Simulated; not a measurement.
# MgH2 (Fm-3m): a soft mode frozen in, part 2 of 2

Which phase does MgH2 (Fm-3m) fall into along its unstable mode, and how much energy does it gain?

DFT PBEsol, scalar-relativistic, plane waves, norm-conserving pseudopotentials.

So far, highest frequency on the path or at a solved wavevector (cm⁻¹): step 2 (response at finite wavevector) 1272. Also lowest frequency on the path (cm⁻¹): step 2 -1276.

**4. The mode frozen in, largest atomic shift 0.32 Å**

The atoms are moved along the unstable eigenvector, the largest shift by 0.32 Å, with the cell fixed.

input.yaml reads:

```yaml
crystal:
  lattice:
    - [0.0, 0.0, -4.7289545226]
    - [4.7289545226, 0.0, 0.0]
    - [2.3644772613, -4.7289545226, -2.3644772613]
  atoms:
    - { symbol: Mg, position: [0.0, 0.0, 0.0] }
    - { symbol: Mg, position: [0.5, 0.5, 0.0] }
    - { symbol: Mg, position: [0.75, 0.25, 0.5] }
    - { symbol: Mg, position: [0.25, 0.75, 0.5] }
    - { symbol: H, position: [0.4426682337, 0.375, 0.75] }
    - { symbol: H, position: [0.8073317663, 0.875, 0.75] }
    - { symbol: H, position: [0.125, 0.6926682337, 0.25] }
    - { symbol: H, position: [0.625, 0.0573317663, 0.25] }
    - { symbol: H, position: [0.625, 0.5573317663, 0.25] }
    - { symbol: H, position: [0.125, 0.1926682337, 0.25] }
    - { symbol: H, position: [0.3073317663, 0.875, 0.75] }
    - { symbol: H, position: [0.9426682337, 0.375, 0.75] }
kpoints:
  mp_grid: { grid: [8, 8, 8] }
hamiltonian:
  xc: pbesol
  pseudopotentials: { kind: nc }
scf:
  occupations: { method: methfessel_paxton, width: 0.15 }
output:
  forces: true
  stress: true
  eigenvalues: true
```

The run is started by

```
$ dft run input.yaml --threads 4 --pin off --max-ram 7168MiB --backend cpu --events-out ev --progress --plain --runs-dir out
```

Numbers of over 12 decimals in the logs are rounded to 6 here.

Log:

```text
[...]
Crystal: 12 atoms, lattice volume = 105.754 Å³
Basis set: ecut = 1142.878222 eV, 9231 PW (Γ), exchange–correlation on 108×108×128 points (8 copies of the dense FFT grid, shifted against one another)
Bands: 36, of which v1, the nominal top of the filled ones, is band 24 counted from 1 (23 counted from 0)
Symmetry: 16 space group operations
[...]
k-points: 59 of 512
[...]
k-point 0: bands = [... 20 lower, 1.5901, 1.5901, 2.9775, 4.3091, 5.2815, 6.5993, 7.2375, 7.8922, ... 5 higher]
  k-point 1: bands = [... 20 lower, 2.0710, 2.0710, 3.0047, 4.1814, 5.8330, 6.4535, 7.3579, 8.2695, ... 5 higher]
  k-point 2: bands = [... 20 lower, 2.7150, 2.7150, 3.0822, 3.9015, 6.3071, 7.1923, 7.4004, 9.0897, ... 5 higher]
  k-point 58: bands = [... 20 lower, 1.5355, 1.5355, 1.5355, 1.5355, 10.0385, 10.0385, 10.0385, 10.0385, ... 5 higher]
[key lines of the parts left out:]
SCF converged after 7 iterations
Free energy (F): -6581.630003 eV
Fermi energy:    5.016327 eV
P = ⅓ Tr σ = 2.5505 GPa (25.505 kbar)
```

Wall time 7.5 s (4 threads of Arm Neoverse V2, shared host); peak memory 0.96 GiB; 29 s of CPU time.

Numbers from this step:

| Property | Result |
| --- | --- |
| pressure | 2.551 GPa |
| gap on the k-mesh | 0.6516 eV |
| energy from the undistorted cell | -20.73 meV/atom |

The energy, extrapolated to zero smearing, is -20.73 meV/atom against the undistorted cell.

The run ends at a pressure of 2.55 GPa, with forces up to 0.048 eV/Å.

**5. Energy along the mode, all amplitudes (two of the runs are shown above)**

An imaginary frequency means negative curvature, so the energy should fall and then rise again as anharmonic terms take over.

This step gave:

* depth at the lowest point sampled: 20.73 meV/atom
* largest atomic shift at that point: 0.32 Å

Table of energy from the parent by largest atomic shift:

```tsv
largest atomic shift (Å)	energy from the parent (meV/atom)
0.000	0
0.040	-0.604
0.080	-2.79
0.140	-8.72
0.220	-17.7
0.320	-20.7
0.450	-5.04
0.600	40.6
```

Displacement at unit largest shift by atom:

```tsv
atom	x (Å)	y (Å)	z (Å)	size
Mg1	0.00	0.00	0.00	0.00
Mg2	0.00	0.00	0.00	0.00
Mg3	0.00	0.00	0.00	0.00
Mg4	0.00	0.00	0.00	0.00
H5	0.00	0.00	-1.00	1.00
H6	0.00	0.00	1.00	1.00
H7	1.00	0.00	0.00	1.00
H8	-1.00	0.00	0.00	1.00
H9	-1.00	0.00	0.00	1.00
H10	1.00	0.00	0.00	1.00
H11	0.00	0.00	1.00	1.00
H12	0.00	0.00	-1.00	1.00
```

The lowest of the steps tried is at 0.32 Å, 20.7 meV/atom below the parent; the bottom of the well need not coincide with a step.

**6. Relaxing from the distorted cell**

Starting from the lowest point found, all atoms and the cell are let go, so that strain and other modes of the same symmetry can join in.

Changes to input.yaml since step 4:

```diff
@@ -29 +29,6 @@
   eigenvalues: true
+relax:
+  adjacent_minimum: "off"
+  f_tol: 0.002
+  max_steps: 120
+  cell: { stress_tol: 0.03 }
```

Log:

```text
[...]
Crystal: 12 atoms, lattice volume = 105.754 Å³
Basis set: ecut = 1142.878222 eV, 9231 PW (Γ), exchange–correlation on 108×108×128 points (8 copies of the dense FFT grid, shifted against one another)
Bands: 36, of which v1, the nominal top of the filled ones, is band 24 counted from 1 (23 counted from 0)
Symmetry: 16 space group operations
[...]
k-points: 59 of 512
[...]
SCF iter   1: F=—  HF=-6583.887367 eV  |F-HF|=—  |Δ(HF+E_count)|=         —  Δρ=8.44e-2  dr2=6.33e0  ethr=3.10e-3  ⟨swp⟩=9.1  Hψ=11424  notcnv=0  defer=22
[...]
SCF iter   7: F=-6581.630003 eV  HF=-6581.630003 eV  |F-HF|=9.71e-10  |Δ(HF+E_count)|=   2.66e-7  S|Δr|=    0.00e0  Δρ=3.62e-6  dr2=3.78e-9  ethr=2.08e-10  ⟨swp⟩=12.1  Hψ=11635  notcnv=0
SCF 1 converged in 7 iterations: F = -6581.630003 eV  dr2 = 3.78e-9
relax step   1: F+E_penalty+E_count = -6581.63000321 eV  Δ(F+E_penalty+E_count) = +0.000e0 eV  max|allowed force component| = 4.763e-2 eV/Å  Δτ_max = 0.0000 Å  P = +2.551 GPa  Ω = 105.754 Å³  (7 SCF iters, dr2 threshold 1.00e-7 eV, accepted)
Crystal: 12 atoms, lattice volume = 112.019 Å³
Basis set: ecut = 1142.878222 eV, 9789 PW (Γ), exchange–correlation on 108×108×128 points (8 copies of the dense FFT grid, shifted against one another)
[...]
SCF iter   5: F=-6581.627675 eV  HF=-6581.627675 eV  |F-HF|=9.01e-9  |Δ(HF+E_count)|=   1.44e-6  S|Δr|=    0.00e0  Δρ=1.35e-5  dr2=1.02e-7  ethr=2.50e-9  ⟨swp⟩=7.8  Hψ=10281  notcnv=0
SCF 2 converged in 5 iterations: F = -6581.627675 eV  dr2 = 1.02e-7
relax step   2: F+E_penalty+E_count = -6581.62767522 eV  Δ(F+E_penalty+E_count) = +2.328e-3 eV  max|allowed force component| = 2.265e-2 eV/Å  Δτ_max = 0.0148 Å  P = -0.634 GPa  Ω = 112.019 Å³  energy of the carried Pulay correction = -9.912e-4 eV  (5 SCF iters, dr2 threshold 1.20e-6 eV, rejected (line search))
Crystal: 12 atoms, lattice volume = 109.817 Å³
Basis set: ecut = 1142.878222 eV, 9663 PW (Γ), exchange–correlation on 108×108×128 points (8 copies of the dense FFT grid, shifted against one another)
[...]
SCF iter   7: F=-6581.672372 eV  HF=-6581.672372 eV  |F-HF|=1.82e-12  |Δ(HF+E_count)|=  4.37e-11  S|Δr|=    0.00e0  Δρ=2.59e-7  dr2=3.66e-11  ethr=1.00e-12  ⟨swp⟩=6.1  Hψ=8229  notcnv=0
SCF 3 converged in 7 iterations: F = -6581.672372 eV  dr2 = 3.66e-11
relax step   3: F+E_penalty+E_count = -6581.67237205 eV  Δ(F+E_penalty+E_count) = -4.237e-2 eV  max|allowed force component| = 1.023e-2 eV/Å  Δτ_max = 0.0084 Å  P = +0.347 GPa  Ω = 109.817 Å³  energy of the carried Pulay correction = -6.494e-4 eV  (7 SCF iters, accepted)
[...]
relax step   4: F+E_penalty+E_count = -6581.67265656 eV  Δ(F+E_penalty+E_count) = -2.845e-4 eV  max|allowed force component| = 8.557e-3 eV/Å  Δτ_max = 0.0095 Å  P = +0.123 GPa  Ω = 109.966 Å³  energy of the carried Pulay correction = -6.727e-4 eV  (4 SCF iters, dr2 threshold 4.35e-7 eV, accepted)
[...]
relax step   5: F+E_penalty+E_count = -6581.67300975 eV  Δ(F+E_penalty+E_count) = -3.532e-4 eV  max|allowed force component| = 7.891e-5 eV/Å  Δτ_max = 0.0069 Å  P = +0.021 GPa  Ω = 110.342 Å³  energy of the carried Pulay correction = -7.315e-4 eV  (5 SCF iters, dr2 threshold 5.85e-8 eV, accepted)
[...]
relax step   6: F+E_penalty+E_count = -6581.67300877 eV  Δ(F+E_penalty+E_count) = +9.858e-7 eV  max|allowed force component| = 1.458e-4 eV/Å  Δτ_max = 0.0005 Å  P = +0.001 GPa  Ω = 110.395 Å³  energy of the carried Pulay correction = -7.399e-4 eV  (4 SCF iters, dr2 threshold 3.28e-9 eV, accepted)
[...]
relax step   7: F+E_penalty+E_count = -6581.67459473 eV  Δ(F+E_penalty+E_count) = -1.586e-3 eV  max|allowed force component| = 1.276e-4 eV/Å  Δτ_max = 0.0000 Å  P = +0.062 GPa  Ω = 110.395 Å³  stress off target by 7.26e-2 GPa  SCF on the basis re-selected at this cell (its energy is not comparable with the rows above)  (4 SCF iters)
[...]
relax step   8: F+E_penalty+E_count = -6581.67460391 eV  Δ(F+E_penalty+E_count) = -9.178e-6 eV  max|allowed force component| = 7.726e-5 eV/Å  Δτ_max = 0.0008 Å  P = +0.004 GPa  Ω = 110.532 Å³  energy of the carried Pulay correction = -2.094e-5 eV  (4 SCF iters, dr2 threshold 1.32e-8 eV, accepted)
[...]
SCF iter   4: F=-6581.674623 eV  HF=-6581.674623 eV  |F-HF|=1.82e-12  |Δ(HF+E_count)|=  6.09e-11  S|Δr|=    0.00e0  Δρ=4.79e-7  dr2=2.60e-11  ethr=1.00e-12  ⟨swp⟩=6.9  Hψ=8169  notcnv=0
SCF 9 converged in 4 iterations: F = -6581.674623 eV  dr2 = 2.60e-11
relax step   9: F+E_penalty+E_count = -6581.67462277 eV  Δ(F+E_penalty+E_count) = -1.885e-5 eV  max|allowed force component| = 7.650e-5 eV/Å  Δτ_max = 0.0000 Å  P = +0.004 GPa  Ω = 110.532 Å³  stress off target by 4.64e-3 GPa  SCF on the basis re-selected at this cell (its energy is not comparable with the rows above)  (4 SCF iters)
[...]
SCF converged after 4 iterations
[...]
Free energy (F): -6581.674623 eV
[...]
Internal energy: -6581.674625 eV  (E = F + TS)
E sigma→0 (E₀):  -6581.674623 eV
Entropy (-TS):   0.000002 eV (0.000 meV/atom)
Fermi energy:    4.691668 eV
[...]
--- Forces (eV/Å), atoms counted from 1 ---
  atom   1  Mg    -0.00000000    -0.00000000     0.00000000
  atom   2  Mg     0.00000000     0.00000000     0.00000000
  atom   3  Mg     0.00000000     0.00000000     0.00000000
  atom   4  Mg     0.00000000    -0.00000000     0.00000000
  atom   5  H      0.00000000    -0.00000000    -0.00007650
  atom   6  H     -0.00000000     0.00000000     0.00007650
  atom   7  H      0.00007650    -0.00000000    -0.00000000
  atom   8  H     -0.00007650     0.00000000    -0.00000000
  atom   9  H     -0.00007650    -0.00000000    -0.00000000
  atom  10  H      0.00007650     0.00000000    -0.00000000
  atom  11  H     -0.00000000    -0.00000000     0.00007650
  atom  12  H      0.00000000     0.00000000    -0.00007650
  max |Σ_I F_I| component: 6.96e-18 eV/Å
--- Stress (GPa, compression-positive) ---
        0.004643       0.000000       0.000000
        0.000000       0.003004       0.000000
        0.000000       0.000000       0.004643
  P = ⅓ Tr σ = 0.0041 GPa (0.041 kbar)
--- Band table (eV; the first three rows and the last of 59) ---
  k-point 0: bands = [... 20 lower, 1.3024, 1.3024, 2.5254, 3.8972, 5.0928, 6.2463, 6.6947, 7.3813, ... 8 higher]
  k-point 1: bands = [... 20 lower, 1.7852, 1.7852, 2.5529, 3.7634, 5.6460, 6.0788, 6.8290, 7.7802, ... 8 higher]
  k-point 2: bands = [... 20 lower, 2.4323, 2.4323, 2.6314, 3.4731, 5.9148, 6.9165, 7.0048, 8.6185, ... 8 higher]
  k-point 58: bands = [... 20 lower, 1.3108, 1.3108, 1.3108, 1.3108, 9.6836, 9.6836, 9.6836, 9.6836, ... 8 higher]
--- Relaxed structure (7 steps of the walk, 6 accepted, 2 SCFs on fresh bases) ---
  F+E_penalty+E_count = -6581.67462277 eV   max|allowed force component| = 7.650e-5 eV/Å   (the final SCF, on the basis selected at the relaxed cell)
  cell:  # Å, volume = 110.5317 Å³
    - [0.0, 0.0, -4.827987]
    - [4.827987, 0.0, 0.0]
    - [2.413994, -4.741924, -2.413994]
  atoms:
    - { symbol: Mg, position: [0, 0, 0] }
    - { symbol: Mg, position: [0.5, 0.5, 0] }
    - { symbol: Mg, position: [0.75, 0.25, 0.5] }
    - { symbol: Mg, position: [0.25, 0.75, 0.5] }
    - { symbol: H, position: [0.444200, 0.375000, 0.750000] }
    - { symbol: H, position: [0.805800, 0.875000, 0.750000] }
    - { symbol: H, position: [0.125, 0.694200, 0.25] }
    - { symbol: H, position: [0.625, 0.055800, 0.25] }
    - { symbol: H, position: [0.625, 0.555800, 0.25] }
    - { symbol: H, position: [0.125, 0.194200, 0.25] }
    - { symbol: H, position: [0.305800, 0.875000, 0.750000] }
    - { symbol: H, position: [0.944200, 0.375000, 0.750000] }
```

Wall time 75 s (4 threads); peak memory 1 GiB.

Step by step:

```tsv
step	energy less that of the first step (eV)	largest force component (eV/Å)	pressure (GPa)	volume (Å³)
1	0.0000	0.0476	2.55	105.75
2	0.0023	0.0227	-0.63	112.02
3	-0.0424	0.0102	0.35	109.82
4	-0.0427	0.0086	0.12	109.97
5	-0.0430	0.0001	0.02	110.34
6	-0.0430	0.0001	0.00	110.40
7*	-0.0446	0.0001	0.06	110.40
8	-0.0446	0.0001	0.00	110.53
9*	-0.0446	0.0001	0.00	110.53
```

Relaxation steps marked * repeat the geometry before them on a plane-wave basis chosen anew for their cell, so energy and pressure can jump there. Relaxation step 2 was tried and not accepted.

Forces are held to the 16 operations that the run works with; a distortion that breaks them can't arise in this run.

```tsv
conventional cell, symmetrised	before	after	change
a (Å)	4.729	4.828	+2.1 %
b (Å)	4.729	4.828	+2.1 %
c (Å)	9.458	9.484	+0.3 %
volume (Å³/atom)	8.81	9.21	+4.5 %
```

This step gave:

| Property | Result |
| --- | --- |
| pressure | 0.004097 GPa |
| volume per atom | 9.211 Å³ |
| gap on the k-mesh | 0.8828 eV |

The distorted start has space group I4_1/acd; the relaxation ends in I4_1/acd.

**7. The new phase in its own primitive cell**

The relaxed structure is symmetrised, reduced to its primitive cell and relaxed tightly, as its phonons need.

input.yaml reads:

```yaml
crystal:
  lattice:
    - [-2.4139937147, 2.4139937147, 4.7419239334]
    - [2.4139937147, -2.4139937147, 4.7419239334]
    - [2.4139937147, 2.4139937147, -4.7419239334]
  atoms:
    - { symbol: Mg, position: [0.5, 0.0, 0.5] }
    - { symbol: Mg, position: [0.0, 0.5, 0.5] }
    - { symbol: Mg, position: [0.25, 0.25, 0.0] }
    - { symbol: Mg, position: [0.75, 0.75, 0.0] }
    - { symbol: H, position: [0.625, 0.1941998398, 0.0691998398] }
    - { symbol: H, position: [0.125, 0.5558001602, 0.9308001602] }
    - { symbol: H, position: [0.4441998398, 0.375, 0.5691998398] }
    - { symbol: H, position: [0.8058001602, 0.875, 0.4308001602] }
    - { symbol: H, position: [0.3058001602, 0.875, 0.9308001602] }
    - { symbol: H, position: [0.9441998398, 0.375, 0.0691998398] }
    - { symbol: H, position: [0.125, 0.0558001602, 0.4308001602] }
    - { symbol: H, position: [0.625, 0.6941998398, 0.5691998398] }
kpoints:
  mp_grid: { grid: [8, 8, 8] }
hamiltonian:
  xc: pbesol
  pseudopotentials: { kind: nc }
scf:
  occupations: { method: fixed }
output:
  forces: true
  stress: true
  eigenvalues: true
relax:
  adjacent_minimum: "off"
  f_tol: 0.001
  max_steps: 60
  cell: { stress_tol: 0.01 }
```

Log:

```text
[...]
Crystal: 12 atoms, lattice volume = 110.532 Å³
Basis set: ecut = 1142.878222 eV, 9679 PW (Γ), exchange–correlation on 144×144×144 points (8 copies of the dense FFT grid, shifted against one another)
Bands: 36, of which v1, the nominal top of the filled ones, is band 24 counted from 1 (23 counted from 0)
Symmetry: 16 space group operations
[...]
k-points: 59 of 512
[...]
- { symbol: H, position: [0.125000, 0.555800, 0.930800] }
    - { symbol: H, position: [0.4441998398, 0.375, 0.5691998398] }
    - { symbol: H, position: [0.8058001602, 0.875, 0.4308001602] }
    - { symbol: H, position: [0.305800, 0.875, 0.9308001602] }
    - { symbol: H, position: [0.9441998398, 0.375000, 0.069200] }
    - { symbol: H, position: [0.125000, 0.055800, 0.4308001602] }
    - { symbol: H, position: [0.625, 0.6941998398, 0.5691998398] }
[key lines of the parts left out:]
SCF converged after 5 iterations
Free energy (F): -6581.674621 eV
Fermi energy:    4.210049 eV
P = ⅓ Tr σ = 0.0041 GPa (0.041 kbar)
```

Wall time 23 s (4 threads); peak memory 1.1 GiB; 92 s of CPU time.

Little changed from the start: no atom moved by 0.005 Å and no cell edge by 0.1 %.

Numbers from this step:

```
pressure           : 0.004091 GPa
direct gap on mesh : 1.128 eV
```

The largest force component left is 0.075 meV/Å and the pressure is 0.004 GPa, within the tolerances set. The cell now holds 9.21 Å³/atom.

**8. The phases reached**

The phases reached along the modes that were followed are set side by side.

Energies are those of the first relaxation, on the mesh of the frozen mode; space group, volume and gap are those of the last relaxation. Phases, by row:

```tsv
mode frozen in	space group	energy from parent (meV/atom)	volume (Å³/atom)	gap on mesh (eV)	lowest zone-centre optical mode (cm⁻¹)	largest shift (Å)
parent	Fm-3m	0	8.813	0	–	–
q = (0, -0.5, -0.5), 1276i cm⁻¹	P4_2/nmc	-53.28	9.37	1.335	166.4	0.373
q = (0.25, -0.5, -0.25), 612i cm⁻¹	I4_1/acd	-24.45	9.21	0.883	–	0.334
```

**9. Results**

```json
{
 "unstable mode of the parent": "q = (0.25, -0.5, -0.25), 612i cm⁻¹",
 "depth at the lowest point sampled": "20.7 meV/atom",
 "largest atomic shift at that point": "0.32 Å",
 "space group reached (within 0.01 Å)": "I4_1/acd",
 "energy gained over the parent (first relaxation, on the mesh of the frozen mode)": "24.5 meV/atom",
 "volume per atom, phase reached": "9.21 Å³",
 "gap on the k-mesh, phase reached": "0.883 eV"
}
```

**Reading.** Along this mode the structure falls into I4_1/acd, 24.5 meV/atom below the parent. At the parent's cell the well is 20.73 meV/atom deep on the steps tried, with its lowest point at a shift of 0.32 Å. Relaxing atoms and cell changes the gain by +3.72 meV/atom against the lowest step (energies at zero smearing). The modes of the phase reached were not computed on this path. Of the 2 patterns followed to their end from this parent, this one ends 28.8 meV/atom above the lowest, P4_2/nmc. Each path keeps the symmetry of its pattern, so a lower phase may lie along a pattern not tried. With no gap, or one that is small against the smearing, the frequencies hang on the k mesh and the smearing, most of all near Kohn anomalies. A phonon run warned that its eigensolver left some bands unconverged in a pass.

[Logs are printed without paths, hosts, clocks, repeated set-up lines and the standing remarks that a program may print on its own settings, such as how far it seeks lower states.]

[Hosts, paths, dates, database ids (printed as entryN), source tags and the programs' standing remarks are cut or masked in the printed files.]
